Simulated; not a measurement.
## Second-order optical response of BiP (model structure)

Aim: the second-order susceptibility of BiP (model structure), which has no centre of inversion. The structure is a model built here, which may or may not match a known phase.

Calculated with an electronic-structure code; DFT, PBE, plane-wave PAW, default files, scalar-relativistic, independent-particle optical response without local fields.

Report form: the programs' logs are mostly left out.

## Step 1: The starting structure

The cell holds 2 atoms: 1 Bi and 1 P. Its edges and angles: a = 4.111 Å, b = 4.111 Å, c = 26.508 Å, α = 90.0°, β = 90.0°, γ = 60.0°. All As replaced by Bi in a single layer of AsP. Vacuum lies along c. The height across the vacuum is the one that the program set for its solve, not the one typed.

## Step 2: Relaxation

Spectra hang on bond lengths, so the cell is first brought to its minimum.

This step: DFT, PBE, plane-wave PAW, default files, scalar-relativistic, relaxation.

The input, input.yaml:

```yaml
crystal:
  lattice:
    - [4.11086355, 0.0, 0.0]
    - [2.05543178, 3.56011227, 0.0]
    - [0.0, 0.0, 17.21363121]
  atoms:
    - { symbol: Bi, position: [0.66666667, 0.66666667, 0.53932318] }
    - { symbol: P, position: [0.0, 0.0, 0.46067682] }
  periodic: [true, true, false]
kpoints:
  mp_grid: { grid: [8, 8, 1] }
scf:
  occupations: { method: fermi_dirac, width: 0.05 }
hamiltonian:
  xc: pbe
  pseudopotentials: { kind: paw }
output:
  forces: true
  stress: true
relax:
  f_tol: 0.02
  max_steps: 50
  cell: {}
```

Started as:

```sh
dft run input.yaml --threads 4 --pin off --max-ram 8192MiB --backend cpu --events-out ev --progress --plain --runs-dir out
```

Wall time 6.3 s (4 threads of Intel Xeon 6975P-C (Granite Rapids), shared host); peak memory 0.63 GiB; 22 s of CPU time.

With the open boundary the program solves in a cell lengthened to 26.5 Å along the normal; volumes below are of that cell.

The steps of the relaxation:

```
step  energy less that of the first step (eV)  largest force component (eV/Å)  volume (Å³)
   1                                   0.0000                          0.3283       387.94
   2                                  -0.0139                          1.3076       359.46
   3                                  -0.1020                          0.3019       362.67
   4                                  -0.1248                          0.0168       353.05
   5                                  -0.1287                          0.0148       348.19
   6                                  -0.1292                          0.0032       346.00
  7*                                  -0.1283                          0.0028       346.00
```

Relaxation steps marked * repeat the geometry before them on a plane-wave basis chosen anew for their cell, so energy and pressure can jump there.

The run keeps the 6 symmetry operations that it works with, so distortions that break them were not tested.

```
cell as run  before  after  change
      a (Å)   4.111  3.882  -5.6 %
      b (Å)   4.111  3.882  -5.6 %
```

The atoms that moved most (Å, along periodic axes as changes of fractional coordinates times the final cell, across vacuum about the mean position):

```
atom     dx     dy      dz  length
 Bi1  0.000  0.000   0.060   0.060
  P2  0.000  0.000  -0.060   0.060
```

Final coordinates:

```xyz
2
Lattice="3.8823 0.0000 0.0000 1.9411 3.3622 0.0000 0.0000 0.0000 26.5076" Properties=species:S:1:pos:R:3
Bi    3.8823    2.2414    9.3442
P     0.0000    0.0000    7.8695
```

The relaxation ends with a largest force component of 0.0028 eV/Å.

## Step 3: Ground state and bands

First the ground state: is it a metal or has it a gap?

This step: DFT, PBE, plane-wave PAW, default files, scalar-relativistic, ground state.

The input, input.yaml:

```yaml
crystal:
  lattice:
    - [3.8822823017, -2.7e-09, 0.0]
    - [1.9411411532, 3.3621550966, 0.0]
    - [0.0, 0.0, 26.5075788741]
  atoms:
    - { symbol: Bi, position: [0.6666666667, 0.6666666667, 0.3525086418] }
    - { symbol: P, position: [0.0, 0.0, 0.2968766262] }
  periodic: [true, true, false]
kpoints:
  mp_grid: { grid: [8, 8, 1] }
  band_path:
    path:
      - [0.0, 0.0, 0.0]
      - [0.0, -0.5, 0.0]
      - [0.33333333, -0.33333333, 0.0]
      - [0.0, 0.0, 0.0]
    npoints: 20
scf:
  occupations: { method: fermi_dirac, width: 0.05 }
  n_extra_bands: 6
hamiltonian:
  xc: pbe
  pseudopotentials: { kind: paw }
output:
  forces: true
  stress: true
  populations: true
  write_bands: true
  write_density: true
  write_potential: true
  elf: true
  volumetric_format: npy
```

It took 3 s on 4 threads; peak memory 0.64 GiB; 11 s of CPU time.

Numbers from this step:

```
free energy                  : -13151.7680 eV
Fermi energy                 : -4.473 eV
gap by band count            : 1.448 eV
electrons                    : 20
symmetry operations          : 6
gap on the path              : 1.448 eV
least direct gap on the path : 1.448 eV
```

There is a gap, 1.45 eV on the path.

## Step 4: Spectrum

The spectrum is a sum over vertical transitions between filled and empty bands at the fixed density, so many empty bands are needed.

This step: DFT, PBE, plane-wave PAW, default files, scalar-relativistic, independent-particle optical response without local fields.

input.yaml, the sections that differ from step 3:

```yaml
kpoints:
  mp_grid: { grid: [8, 8, 1] }
scf:
  occupations: { method: fixed }
output:
  optics:
    e_range: [0, 10]
    de: 0.05
    sigma: 0.15
    nscf_kmesh: { grid: [15, 15, 1] }
    bands: { spectra_wanted_up_to: 10 }
# crystal, hamiltonian: as in step 3
```

Elapsed: 14 s, on 4 threads; peak memory 1.2 GiB; 54 s of CPU time.

This step gave:

- static polarisability along x: 5.733 Å
- onset (0.5 % absorbance, or the direct gap if higher): 1.448 eV
- strongest absorbance peak: 3.470 eV
- peak absorbance: 18.40 %
- least direct gap on the mesh: 1.448 eV
- bands summed: 40
- spectra valid up to: 14.63 eV
- program's estimate of the k-sum error in Im epsilon: 0.04 %
- electrons in the f-sum: 11.65

The absorbance of the free sheet, E ∥ x or y has structure finer than the step of the table below, so its rows give means over 0.25 eV, whole bins alone (the curve runs from 0 to 10 eV). Peaks (eV: height): 2.600: 17.9, 3.450: 18.4, 7.250: 5.44.

The absorbance of the free sheet, E ∥ x or y by photon energy; means over each step:

photon energy (eV), absorbance of the free sheet, E ∥ x or y (%) and a bar:
```
     1.00        0.0 
     1.25        0.2 
     1.50        1.8 ###
     1.75        3.1 #####
     2.00        5.8 ##########
     2.25        8.5 ##############
     2.50       15.1 ##########################
     2.75       15.4 ##########################
     3.00       12.6 #####################
     3.25       14.8 #########################
     3.50       17.7 ##############################
     3.75       14.3 ########################
     4.00       13.4 #######################
     4.25       14.4 ########################
     4.50       11.8 ####################
     4.75       12.1 #####################
     5.00       11.3 ###################
     5.25        8.6 ###############
     5.50        6.7 ###########
     5.75        4.2 #######
     6.00        3.0 #####
     6.25        3.6 ######
     6.50        3.1 #####
     6.75        2.7 #####
     7.00        3.8 ######
     7.25        5.2 #########
     7.50        4.3 #######
     7.75        3.7 ######
     8.00        3.8 ######
     8.25        3.6 ######
     8.50        2.8 #####
     8.75        2.9 #####
     9.00        3.0 #####
     9.25        3.9 #######
     9.50        4.3 #######
     9.75        3.4 ######
```

## Step 5: Second-order susceptibility

Perturbation theory gives the static χ(2) as a third derivative of the energy, with local fields and without empty bands; it vanishes with a centre of inversion.

This step: DFT, PBE, plane-wave PAW, default files, scalar-relativistic, static second-order response by perturbation theory.

input.yaml, the sections that differ from step 4:

```yaml
dielectric:
  raman: true
# crystal, kpoints, scf, hamiltonian: as in step 4
# output: removed
```

It took 2.8 min on 4 threads; peak memory 2.3 GiB; 11 min of CPU time.

Read-outs, printed or worked out from the files:

* largest chi(2) component at low energy: 212.0 nm pm/V

Static second-order susceptibility; symmetry ties some of these components together, cell value times cell height. Chi2, by row:

```
component  χ(2) (nm·pm/V)
      xxy             212
      xxz          -15.65
      yyy            -212
      yyz          -15.65
      zzz            -0.9
```

## Step 6: Results

```json
{
  "gap on the path": "1.45 eV",
  "least direct gap on the path": "1.45 eV",
  "static polarisability along x": "5.73 Å",
  "onset (0.5 % absorbance, or the direct gap if higher)": "1.45 eV",
  "strongest absorbance peak": "3.47 eV",
  "peak absorbance": "18.4 %",
  "largest chi(2) component at low energy (second-order susceptibility)": "212 nm pm/V"
}
```

The largest component at low energy is 212 nm pm/V. In the base spectrum excitons and phonon-assisted transitions are missing, and so are local fields; PBE gaps are as a rule too small, which pulls the onset down and the polarisability up, while the missing spin-orbit coupling works the other way with such heavy atoms. In the base run ε includes the program's bounded estimate of what the bands above those summed add. Spin-orbit coupling is left out although heavy atoms are present. In the base run the cell is 26.5 Å high, and the in-plane polarisability is (ε − 1) times that height over 4π; a run in another cell uses its own height.

[Logs are printed without paths, hosts, clocks, repeated set-up lines and the standing remarks that a program may print on its own settings, such as how far it seeks lower states.]

[Hosts, paths, dates, database ids (printed as entryN), source tags and the programs' standing remarks are cut or masked in the printed files.]
